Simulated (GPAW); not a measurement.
# C K-edge XANES of TaC (Fm-3m)

How does the C K edge of TaC (Fm-3m) move when the bonds are compressed or stretched?

Main program and level: GPAW 26.7.0; X-ray absorption from dipole matrix elements to empty bands, plane-wave PAW LDA, without spin-orbit coupling.

Report form: the programs' logs are mostly left out.

The database entry behind the starting cell differs from later determinations by our own check (0.1 to 0.3 % short, probably kX units), so it need not match the best structure at ambient conditions.

## 1. The starting structure

The structure is cubic, space group Fm-3m (No. 225). The conventional cell has a = 4.446 Å, b = 4.446 Å, c = 4.446 Å, α = 90.00°, β = 90.00°, γ = 90.00°. Nearest to Ta lie 6 C at 2.22 Å. Nearest to C lie 6 Ta at 2.22 Å. Farther neighbours are not listed.

## 2. The field without a hole

A plain self-consistent run shows whether there is a gap, which decides the set-up of the core-hole run.

Input file scf.py:

```python
import numpy as np
from ase import Atoms
from ase.parallel import parprint, paropen
from gpaw import GPAW, PW, FermiDirac, Mixer, MixerDif, setup_paths
from gpaw.test import gen
setup_paths.insert(0, '.')
gen('C', name='nch1s', xcname='LDA', corehole=(1, 0, 0), write_xml=True)
from gpaw.mpi import world
world.barrier()

atoms = Atoms('TaC',
    cell=[[0, 2.223, 2.223],
     [2.223, 0, 2.223],
     [2.223, 2.223, 0]],
    scaled_positions=[[0, 0, 0],
     [0.5, 0.5, 0.5]],
    pbc=True)
atoms.calc = calc = GPAW(legacy_gpaw=True, mode=PW(430), xc='LDA', setups={1: 'nch1s'},
    kpts={'size': (10, 10, 10), 'gamma': True}, occupations=FermiDirac(0.05),
    charge=0, mixer=Mixer(0.1, 5, 50), maxiter=150,
    convergence={'density': 0.0001}, txt='scf.txt')
energy = atoms.get_potential_energy() + calc.get_reference_energy()
ef = calc.get_fermi_level()
out = dict(energy=energy, fermi=ef, forces=atoms.get_forces().tolist())
parprint(f'all-electron energy {energy:.4f} eV, Fermi level {ef:.4f} eV')
ev = np.array([[calc.get_eigenvalues(k, s) for k in range(len(calc.get_ibz_k_points()))] for s in range(calc.get_number_of_spins())])
out['homo'], out['lumo'], out['counts'] = ev[ev < ef].max(), ev[ev > ef].min(), sorted(set((ev < ef).sum((0, 2)).tolist()))
out['filled'] = (ev[:, 0] < ef).sum(1).tolist()
import json
with paropen('out.json', 'w') as f:
    json.dump(out, f)
```

Launch:

```console
> OMP_NUM_THREADS=1 mpirun -n 2 gpaw python scf.py
```

It took 5.6 s on 2 MPI ranks of Arm Neoverse V1, shared host; peak memory 0.16 GiB; 11 s of CPU time.

The mesh shows no gap, so the system is treated as a metal and the core electron is put at the Fermi level (neutral cell).

## 3. Reference energy of the supercell

The photon energy needs a difference of total energies, so the cell and mesh of the coming hole run are first run without a hole.

scf.py, as its differences from that of step 2:

```diff
@@ -10,11 +10,21 @@
 
-atoms = Atoms('TaC',
-    cell=[[0, 2.223, 2.223],
-     [2.223, 0, 2.223],
-     [2.223, 2.223, 0]],
+atoms = Atoms('Ta6C6',
+    cell=[[2.223, 4.446, 2.223],
+     [4.446, -2.223, -2.223],
+     [-2.223, 4.446, -2.223]],
     scaled_positions=[[0, 0, 0],
-     [0.5, 0.5, 0.5]],
+     [0.5, 0.33333333, 0.16666667],
+     [0, 0.66666667, 0.33333333],
+     [0, 0.33333333, 0.66666667],
+     [0.5, 0.66666667, 0.83333333],
+     [0.5, 0, 0.5],
+     [0.75, 0, 0.75],
+     [0.25, 0.33333333, 0.91666667],
+     [0.75, 0.66666667, 0.08333333],
+     [0.75, 0.33333333, 0.41666667],
+     [0.25, 0.66666667, 0.58333333],
+     [0.25, 0, 0.25]],
     pbc=True)
-atoms.calc = calc = GPAW(legacy_gpaw=True, mode=PW(430), xc='LDA', setups={1: 'nch1s'},
-    kpts={'size': (10, 10, 10), 'gamma': True}, occupations=FermiDirac(0.05),
+atoms.calc = calc = GPAW(legacy_gpaw=True, mode=PW(430), xc='LDA', setups={6: 'nch1s'},
+    kpts={'size': (4, 4, 4), 'gamma': True}, occupations=FermiDirac(0.1),
     charge=0, mixer=Mixer(0.1, 5, 50), maxiter=150,
```

Elapsed: 2.2 min, on 2 MPI ranks; peak memory 0.3 GiB; 4.3 min of CPU time.

Reference energy: -2549781.233 eV with the cores included.

## 4. Spectrum with XCH, C atom 2

The holes are 5.4 Å apart. In GPAW the data set carries the hole's charge, so charge=0 means a charged cell and charge=-1 a neutral one. The excited electron is kept in the cell, where it fills the lowest empty states and screens the hole. After the field has converged, empty bands are computed with the density fixed and the dipole matrix elements are summed.

The absorber has 6 Ta at 2.22 Å (octahedral, site symmetry m-3m).

Input file xas.py:

```python
import numpy as np
from ase import Atoms
from ase.parallel import parprint, paropen
from gpaw import GPAW, PW, FermiDirac, Mixer, MixerDif, setup_paths
from gpaw.test import gen
setup_paths.insert(0, '.')
gen('C', name='fch1s', xcname='LDA', corehole=(1, 0, 1), write_xml=True)
from gpaw.mpi import world
world.barrier()

atoms = Atoms('Ta6C6',
    cell=[[2.223, 4.446, 2.223],
     [4.446, -2.223, -2.223],
     [-2.223, 4.446, -2.223]],
    scaled_positions=[[0, 0, 0],
     [0.5, 0.33333333, 0.16666667],
     [0, 0.66666667, 0.33333333],
     [0, 0.33333333, 0.66666667],
     [0.5, 0.66666667, 0.83333333],
     [0.5, 0, 0.5],
     [0.75, 0, 0.75],
     [0.25, 0.33333333, 0.91666667],
     [0.75, 0.66666667, 0.08333333],
     [0.75, 0.33333333, 0.41666667],
     [0.25, 0.66666667, 0.58333333],
     [0.25, 0, 0.25]],
    pbc=True)
atoms.calc = calc = GPAW(legacy_gpaw=True, mode=PW(430), xc='LDA', setups={6: 'fch1s'},
    kpts={'size': (4, 4, 4), 'gamma': True}, occupations=FermiDirac(0.1),
    charge=-1, mixer=Mixer(0.1, 5, 50), maxiter=150,
    convergence={'density': 0.0001}, txt='scf.txt')
energy = atoms.get_potential_energy() + calc.get_reference_energy()
ef = calc.get_fermi_level()
out = dict(energy=energy, fermi=ef, forces=atoms.get_forces().tolist())
parprint(f'all-electron energy {energy:.4f} eV, Fermi level {ef:.4f} eV')
ev = np.array([[calc.get_eigenvalues(k, s) for k in range(len(calc.get_ibz_k_points()))] for s in range(calc.get_number_of_spins())])
out['homo'], out['lumo'], out['counts'] = ev[ev < ef].max(), ev[ev > ef].min(), sorted(set((ev < ef).sum((0, 2)).tolist()))
out['filled'] = (ev[:, 0] < ef).sum(1).tolist()

from ase.units import Ha
from gpaw.xas import dipole_matrix_elements
nb = int(calc.get_number_of_electrons() / 2) + 111
top, nb = nb, nb + 8 + nb // 12
nscf = calc.fixed_density(kpts={'size': (5, 5, 5), 'gamma': True}, nbands=nb,
    convergence={'bands': top, 'eigenstates': 1e-5}, maxiter=60, txt='nscf.txt')
cell = atoms.cell.array
ops = [cell.T @ U.T @ np.linalg.inv(cell.T) for U in nscf.wfs.kd.symmetry.op_scc]
E = np.arange(-6, 34, 0.1)
fwhm = np.interp(E, [4, 25], [0.9, 3.5])
Y, X, zero, highest = 0, 0, 1e9, 1e9
for spin in range(nscf.get_number_of_spins()):
    wfs = nscf.wfs
    A = dipole_matrix_elements(wfs.setups[6])
    eps = np.zeros((wfs.kd.nibzkpts, nb))
    d = np.zeros((3, A.shape[1], wfs.kd.nibzkpts, nb), complex)
    for kpt in wfs.kpt_u:
        if kpt.s == spin and 6 in kpt.P_ani:
            eps[kpt.k] = kpt.eps_n * Ha
            d[:, :, kpt.k] = (kpt.weight * wfs.nspins / 2) ** 0.5 * np.inner(A, kpt.P_ani[6])
    world.sum(eps)
    world.sum(d)
    T = np.einsum('amkn,bmkn->abkn', d, d.conj()).real
    T = sum(np.einsum('ai,ijkn,bj->abkn', R, T, R) for R in ops) / len(ops)
    empty = eps > ef
    zero, highest = min(zero, eps[empty].min()), min(highest, eps[:, top - 1].min())
    lines = [(eps, T, empty)] if spin == 0 else lines + [(eps, T, empty)]
for eps, T, empty in lines:
    f = np.einsum('aakn->akn', T).reshape(3, -1)
    x = eps.ravel() - zero
    w = np.interp(x, E, fwhm) / 2.35482
    g = np.exp(-0.5 * ((E[:, None] - x) / w) ** 2) / (w * (2 * np.pi) ** 0.5)
    Y = Y + (f * empty.ravel()) @ g.T
    X = X + (f * ~empty.ravel()) @ g.T
out.update(E=E.round(2).tolist(), xas=Y.tolist(), xes=X.tolist(), zero=zero, valid=highest - zero, nk=len(eps), nb=nb)
for i in range(0, len(E), 10):
    parprint(f'{E[i]:7.2f}', *(f'{v:10.3e}' for v in Y[:, i]))
import json
with paropen('out.json', 'w') as f:
    json.dump(out, f)
```

Launch:

```console
> OMP_NUM_THREADS=1 mpirun -n 2 gpaw python xas.py
```

The job ended after 6.1 min (2 MPI ranks; peak memory 0.56 GiB; 12 min of CPU time).

The C K spectrum, C atom 2, excited-electron core hole (neutral cell) (energy from the lowest empty level; intensity scaled to a mean of 1 over the first 20 eV):

```csv
E (eV),intensity
-2.0,0.00
-1.4,0.00
-0.8,0.02
-0.2,0.32
0.4,0.86
1.0,1.13
1.6,1.35
2.2,1.57
2.8,1.82
3.4,1.55
4.0,0.86
4.6,0.75
5.2,0.79
5.8,0.86
6.4,1.04
7.0,1.29
7.6,1.48
8.2,1.78
8.8,1.99
9.4,1.83
10.0,1.54
10.6,1.45
11.2,1.51
11.8,1.42
12.4,1.15
13.0,0.89
13.6,0.68
14.2,0.53
14.8,0.45
15.4,0.43
16.0,0.44
16.6,0.42
17.2,0.35
17.8,0.26
18.4,0.20
19.0,0.19
19.6,0.23
20.2,0.28
20.8,0.31
21.4,0.31
22.0,0.31
22.6,0.32
23.2,0.36
23.8,0.42
24.4,0.49
25.0,0.55
25.6,0.61
26.2,0.68
26.8,0.79
27.4,0.93
28.0,1.08
28.6,1.20
29.2,1.25
29.8,1.22
30.4,1.11
31.0,0.94
31.6,0.77
```

Main maxima below 24 eV (height): 2.9 eV (1.83), 8.8 eV (1.99) and 11.3 eV (1.51). A K edge sees empty p states; the first features are C p mixed into the empty d states of the Ta neighbours, and the broad ones above probably into the cations' higher empty bands.

The total-energy difference is 286.28 eV. One term is added: -6.67 eV, since the hole is spin-paired here and a spin-polarised one costs that much less in the free atom (computed apart). The photon energy is then 279.61 eV. The functional leaves an error in such absolute values: in the free atom LDA prices this hole 2.9 eV below PBE (computed apart), and PBE is itself good to a few eV.

## 5. Reference energy of the supercell

The cell changes for the next run, so it gets a reference energy of its own.

The cell differs from the one that the last finished run ended in (a 5.445 → 5.390 Å, b 5.445 → 5.390 Å, c 5.445 → 5.390 Å).

scf.py, as its differences from that of step 3:

```diff
@@ -11,5 +11,5 @@
 atoms = Atoms('Ta6C6',
-    cell=[[2.223, 4.446, 2.223],
-     [4.446, -2.223, -2.223],
-     [-2.223, 4.446, -2.223]],
+    cell=[[2.20054392, 4.40108784, 2.20054392],
+     [4.40108784, -2.20054392, -2.20054392],
+     [-2.20054392, 4.40108784, -2.20054392]],
     scaled_positions=[[0, 0, 0],
```

Launch:

```console
> OMP_NUM_THREADS=1 mpirun -n 2 gpaw python scf.py
```

Run time: 1.7 min. Hardware: 2 MPI ranks; peak memory 0.3 GiB; 3.4 min of CPU time.

Reference energy: -2549781.300 eV with the cores included.

## 6. Spectrum with XCH, C atom 2

Shorter bonds are expected to push antibonding states and scattering resonances up, and longer ones down; the cell is scaled to test that.

Changed against the first core-hole run: volume scale from 1 to 0.97.

xas.py, as its differences from that of step 4:

```diff
@@ -11,5 +11,5 @@
 atoms = Atoms('Ta6C6',
-    cell=[[2.223, 4.446, 2.223],
-     [4.446, -2.223, -2.223],
-     [-2.223, 4.446, -2.223]],
+    cell=[[2.20054392, 4.40108784, 2.20054392],
+     [4.40108784, -2.20054392, -2.20054392],
+     [-2.20054392, 4.40108784, -2.20054392]],
     scaled_positions=[[0, 0, 0],
@@ -41,3 +41,3 @@
 from gpaw.xas import dipole_matrix_elements
-nb = int(calc.get_number_of_electrons() / 2) + 111
+nb = int(calc.get_number_of_electrons() / 2) + 109
 top, nb = nb, nb + 8 + nb // 12
```

Launch:

```console
> OMP_NUM_THREADS=1 mpirun -n 2 gpaw python xas.py
```

The job ended after 6 min (2 MPI ranks; peak memory 0.55 GiB).

| E (eV) | first run | this run |
| --- | --- | --- |
| -2.0 | 0.00 | 0.00 |
| -1.0 | 0.01 | 0.01 |
| 0.0 | 0.52 | 0.51 |
| 1.0 | 1.13 | 1.09 |
| 2.0 | 1.51 | 1.45 |
| 3.0 | 1.82 | 1.80 |
| 4.0 | 0.86 | 1.00 |
| 5.0 | 0.79 | 0.75 |
| 6.0 | 0.90 | 0.81 |
| 7.0 | 1.29 | 1.14 |
| 8.0 | 1.67 | 1.48 |
| 9.0 | 1.97 | 1.95 |
| 10.0 | 1.54 | 1.70 |
| 11.0 | 1.50 | 1.43 |
| 12.0 | 1.34 | 1.42 |
| 13.0 | 0.89 | 1.04 |
| 14.0 | 0.58 | 0.69 |
| 15.0 | 0.44 | 0.47 |
| 16.0 | 0.44 | 0.42 |
| 17.0 | 0.38 | 0.41 |
| 18.0 | 0.24 | 0.29 |
| 19.0 | 0.19 | 0.19 |
| 20.0 | 0.26 | 0.22 |
| 21.0 | 0.31 | 0.29 |
| 22.0 | 0.31 | 0.31 |
| 23.0 | 0.34 | 0.32 |
| 24.0 | 0.45 | 0.39 |
| 25.0 | 0.55 | 0.49 |
| 26.0 | 0.66 | 0.59 |
| 27.0 | 0.83 | 0.71 |
| 28.0 | 1.08 | 0.92 |
| 29.0 | 1.24 | 1.15 |
| 30.0 | 1.19 | 1.23 |
| 31.0 | 0.94 | 1.10 |
| 32.0 | 0.66 | 0.83 |

The scaled spectrum changes by 8 % r.m.s. The highest intensity below 16 eV goes from 8.8 eV (1.99) to 9.2 eV (1.97).

The photon energy of the zero moves by -0.05 eV.

## 7. Supercell without a hole, the energy reference

The cell differs from the one that the last finished run ended in (a 5.390 → 5.552 Å, b 5.390 → 5.552 Å, c 5.390 → 5.552 Å).

scf.py, as its differences from that of step 5:

```diff
@@ -11,5 +11,5 @@
 atoms = Atoms('Ta6C6',
-    cell=[[2.20054392, 4.40108784, 2.20054392],
-     [4.40108784, -2.20054392, -2.20054392],
-     [-2.20054392, 4.40108784, -2.20054392]],
+    cell=[[2.2665993, 4.53319861, 2.2665993],
+     [4.53319861, -2.2665993, -2.2665993],
+     [-2.2665993, 4.53319861, -2.2665993]],
     scaled_positions=[[0, 0, 0],
```

Launch:

```console
> OMP_NUM_THREADS=1 mpirun -n 2 gpaw python scf.py
```

Wall time 2.4 min (2 MPI ranks); peak memory 0.34 GiB.

Reference energy: -2549780.404 eV with the cores included.

## 8. Spectrum with XCH, C atom 2

Changed against the first core-hole run: volume scale from 1 to 1.06.

xas.py, as its differences from that of step 6:

```diff
@@ -11,5 +11,5 @@
 atoms = Atoms('Ta6C6',
-    cell=[[2.20054392, 4.40108784, 2.20054392],
-     [4.40108784, -2.20054392, -2.20054392],
-     [-2.20054392, 4.40108784, -2.20054392]],
+    cell=[[2.2665993, 4.53319861, 2.2665993],
+     [4.53319861, -2.2665993, -2.2665993],
+     [-2.2665993, 4.53319861, -2.2665993]],
     scaled_positions=[[0, 0, 0],
@@ -41,5 +41,5 @@
 from gpaw.xas import dipole_matrix_elements
-nb = int(calc.get_number_of_electrons() / 2) + 109
+nb = int(calc.get_number_of_electrons() / 2) + 116
 top, nb = nb, nb + 8 + nb // 12
-nscf = calc.fixed_density(kpts={'size': (5, 5, 5), 'gamma': True}, nbands=nb,
+nscf = calc.fixed_density(kpts={'size': (4, 5, 5), 'gamma': True}, nbands=nb,
     convergence={'bands': top, 'eigenstates': 1e-5}, maxiter=60, txt='nscf.txt')
```

Launch:

```console
> OMP_NUM_THREADS=1 mpirun -n 2 gpaw python xas.py
```

Run time: 8.6 min. Hardware: 2 MPI ranks; peak memory 0.69 GiB; 17 min of CPU time.

```
E (eV)  first run  this run
  -2.0       0.00      0.00
  -1.0       0.01      0.00
   0.0       0.52      0.41
   1.0       1.13      1.23
   2.0       1.51      1.69
   3.0       1.82      1.71
   4.0       0.86      0.79
   5.0       0.79      0.92
   6.0       0.90      1.12
   7.0       1.29      1.59
   8.0       1.67      1.97
   9.0       1.97      1.72
  10.0       1.54      1.51
  11.0       1.50      1.53
  12.0       1.34      1.02
  13.0       0.89      0.63
  14.0       0.58      0.47
  15.0       0.44      0.47
  16.0       0.44      0.43
  17.0       0.38      0.27
  18.0       0.24      0.19
  19.0       0.19      0.25
  20.0       0.26      0.31
  21.0       0.31      0.31
  22.0       0.31      0.34
  23.0       0.34      0.44
  24.0       0.45      0.57
  25.0       0.55      0.68
  26.0       0.66      0.87
  27.0       0.83      1.12
  28.0       1.08      1.27
  29.0       1.24      1.18
  30.0       1.19      0.90
  31.0       0.94      0.61
  32.0       0.66      0.42
```

This run also has another mesh (4×5×5 against 5×5×5), so the 16 % r.m.s. difference can't be laid on the changed setting alone. The highest intensity below 16 eV goes from 8.8 eV (1.99) to 8.2 eV (2.00).

The photon energy of the zero moves by +0.09 eV.

## 9. Reference energy of the supercell

The cell differs from the one that the last finished run ended in (a 5.552 → 5.604 Å, b 5.552 → 5.604 Å, c 5.552 → 5.604 Å).

scf.py, as its differences from that of step 7:

```diff
@@ -11,5 +11,5 @@
 atoms = Atoms('Ta6C6',
-    cell=[[2.2665993, 4.53319861, 2.2665993],
-     [4.53319861, -2.2665993, -2.2665993],
-     [-2.2665993, 4.53319861, -2.2665993]],
+    cell=[[2.2877837, 4.57556741, 2.2877837],
+     [4.57556741, -2.2877837, -2.2877837],
+     [-2.2877837, 4.57556741, -2.2877837]],
     scaled_positions=[[0, 0, 0],
```

Launch:

```console
> OMP_NUM_THREADS=1 mpirun -n 2 gpaw python scf.py
```

Elapsed: 2.6 min, on 2 MPI ranks; peak memory 0.34 GiB.

Reference energy: -2549779.709 eV with the cores included.

## 10. Spectrum with XCH, C atom 2

Changed against the first core-hole run: volume scale from 1 to 1.09.

xas.py, as its differences from that of step 8:

```diff
@@ -11,5 +11,5 @@
 atoms = Atoms('Ta6C6',
-    cell=[[2.2665993, 4.53319861, 2.2665993],
-     [4.53319861, -2.2665993, -2.2665993],
-     [-2.2665993, 4.53319861, -2.2665993]],
+    cell=[[2.2877837, 4.57556741, 2.2877837],
+     [4.57556741, -2.2877837, -2.2877837],
+     [-2.2877837, 4.57556741, -2.2877837]],
     scaled_positions=[[0, 0, 0],
@@ -41,3 +41,3 @@
 from gpaw.xas import dipole_matrix_elements
-nb = int(calc.get_number_of_electrons() / 2) + 116
+nb = int(calc.get_number_of_electrons() / 2) + 118
 top, nb = nb, nb + 8 + nb // 12
```

Launch:

```console
> OMP_NUM_THREADS=1 mpirun -n 2 gpaw python xas.py
```

Run time: 9 min. Hardware: 2 MPI ranks; peak memory 0.71 GiB.

| E (eV) | first run | this run |
| --- | --- | --- |
| -2.0 | 0.00 | 0.00 |
| -1.0 | 0.01 | 0.00 |
| 0.0 | 0.52 | 0.43 |
| 1.0 | 1.13 | 1.26 |
| 2.0 | 1.51 | 1.77 |
| 3.0 | 1.82 | 1.61 |
| 4.0 | 0.86 | 0.83 |
| 5.0 | 0.79 | 0.97 |
| 6.0 | 0.90 | 1.29 |
| 7.0 | 1.29 | 1.70 |
| 8.0 | 1.67 | 2.01 |
| 9.0 | 1.97 | 1.59 |
| 10.0 | 1.54 | 1.58 |
| 11.0 | 1.50 | 1.44 |
| 12.0 | 1.34 | 0.86 |
| 13.0 | 0.89 | 0.55 |
| 14.0 | 0.58 | 0.47 |
| 15.0 | 0.44 | 0.48 |
| 16.0 | 0.44 | 0.39 |
| 17.0 | 0.38 | 0.23 |
| 18.0 | 0.24 | 0.20 |
| 19.0 | 0.19 | 0.28 |
| 20.0 | 0.26 | 0.32 |
| 21.0 | 0.31 | 0.31 |
| 22.0 | 0.31 | 0.38 |
| 23.0 | 0.34 | 0.50 |
| 24.0 | 0.45 | 0.63 |
| 25.0 | 0.55 | 0.77 |
| 26.0 | 0.66 | 0.99 |
| 27.0 | 0.83 | 1.22 |
| 28.0 | 1.08 | 1.26 |
| 29.0 | 1.24 | 1.05 |
| 30.0 | 1.19 | 0.73 |
| 31.0 | 0.94 | 0.48 |
| 32.0 | 0.66 | 0.36 |

This run also has another mesh (4×5×5 against 5×5×5), so part of the 22 % r.m.s. difference comes from the mesh. The highest intensity below 16 eV goes from 8.8 eV (1.99) to 8.0 eV (2.01).

The photon energy of the zero moves by +0.13 eV.

## 11. The volumes side by side

| volume | nearest distance (Å) | shift of the zero (eV) | maximum 1 (eV above own zero) | maximum 2 (eV above own zero) | maximum 3 (eV above own zero) |
| --- | --- | --- | --- | --- | --- |
| 0.97 | 2.201 | -0.05 | 3.1 | 9.2 | 11.6 |
| 1 | 2.223 | +0.00 | 2.9 | 8.8 | 11.3 |
| 1.06 | 2.267 | +0.09 | 2.6 | 8.2 | 10.6 |
| 1.09 | 2.288 | +0.13 | 2.5 | 8.0 | 10.3 |

The curves, each shifted by its zero's change so that they share one photon-energy axis, counted from the zero at V × 1:

```
E (eV)  V × 0.97  V × 1  V × 1.06  V × 1.09
  -2.0      0.00   0.00      0.00      0.00
  -1.0      0.01   0.01      0.00      0.00
   0.0      0.56   0.52      0.32      0.31
   1.0      1.10   1.13      1.20      1.21
   2.0      1.46   1.51      1.64      1.69
   3.0      1.80   1.82      1.79      1.75
   4.0      0.95   0.86      0.80      0.82
   5.0      0.75   0.79      0.91      0.96
   6.0      0.82   0.90      1.08      1.21
   7.0      1.16   1.29      1.56      1.66
   8.0      1.50   1.67      1.94      2.01
   9.0      1.96   1.97      1.77      1.65
  10.0      1.67   1.54      1.50      1.55
  11.0      1.43   1.50      1.55      1.50
  12.0      1.41   1.34      1.07      0.93
  13.0      1.02   0.89      0.65      0.58
  14.0      0.68   0.58      0.47      0.47
  15.0      0.46   0.44      0.47      0.48
  16.0      0.42   0.44      0.44      0.41
  17.0      0.40   0.38      0.29      0.24
  18.0      0.28   0.24      0.19      0.20
  19.0      0.19   0.19      0.24      0.27
  20.0      0.23   0.26      0.31      0.32
  21.0      0.29   0.31      0.31      0.31
  22.0      0.31   0.31      0.33      0.36
  23.0      0.32   0.34      0.43      0.49
  24.0      0.39   0.45      0.56      0.61
  25.0      0.50   0.55      0.67      0.74
  26.0      0.59   0.66      0.85      0.96
  27.0      0.72   0.83      1.10      1.20
  28.0      0.93   1.08      1.26      1.27
  29.0      1.16   1.24      1.20      1.09
  30.0      1.23   1.19      0.93      0.77
  31.0      1.09   0.94      0.63      0.51
  32.0      0.82   0.66      0.43      0.37
```

## 12. Results

```
absorber and edge                               : C K, atom 2 of the ground-state input (counted from 1)
surroundings                                    : 6 Ta at 2.22 Å (octahedral, site symmetry m-3m)
highest intensity below 16 eV                   : 8.8 eV above the zero, height 1.99
photon energy of the zero, with the added terms : 279.6 eV (raw 286.3 eV; LDA puts this hole about 3 eV below PBE, itself good to a few eV)
```

In words: From V × 0.97 to V × 1.09 the nearest distance grows by 0.087 Å and the zero moves by +0.18 eV. Above their own zero, the maxima move from 3.1 to 2.5 eV, from 9.2 to 8.0 eV and from 11.6 to 10.3 eV. The meshes differ between volumes, which adds to the changes. The C K edge of atom 2, with 6 Ta at 2.22 Å (octahedral, site symmetry m-3m), has its highest intensity of the first 16 eV at 8.8 eV above the zero, near 288 eV in photon energy (LDA puts this hole about 3 eV below PBE, itself good to a few eV), 2.0 times the mean level of the first 20 eV (Gaussian full width 0.9 eV up to 4 eV, rising linearly to 3.5 eV at 25 eV). The holes are only 5.4 Å apart, so the shape is probably not converged with cell size; no larger cell was run here. The mesh is coarse (0.28 Å⁻¹ between points), so small maxima may be mesh ripples. Lifetime broadening is put in by hand, and intensities beyond about 20 eV depend on it and on the partial waves; weight that the partial waves miss at high energy is lost. The structure is a published determination, not relaxed.

[Logs are printed without paths, hosts, clocks, repeated set-up lines and the standing remarks that a program may print on its own settings, such as how far it seeks lower states.]

[Hosts, paths, dates, database ids (printed as entryN), source tags and the programs' standing remarks are cut or masked in the printed files.]

[Lists of maxima count a maximum above −3 eV only where it reaches 4 % of the highest in the window and stands out from its surroundings by 2 % of it (1.5 % where it reaches 55 %); shoulders and weaker maxima are passed over, and of the rest the first, up to two pre-edge ones and the few strongest are named.]
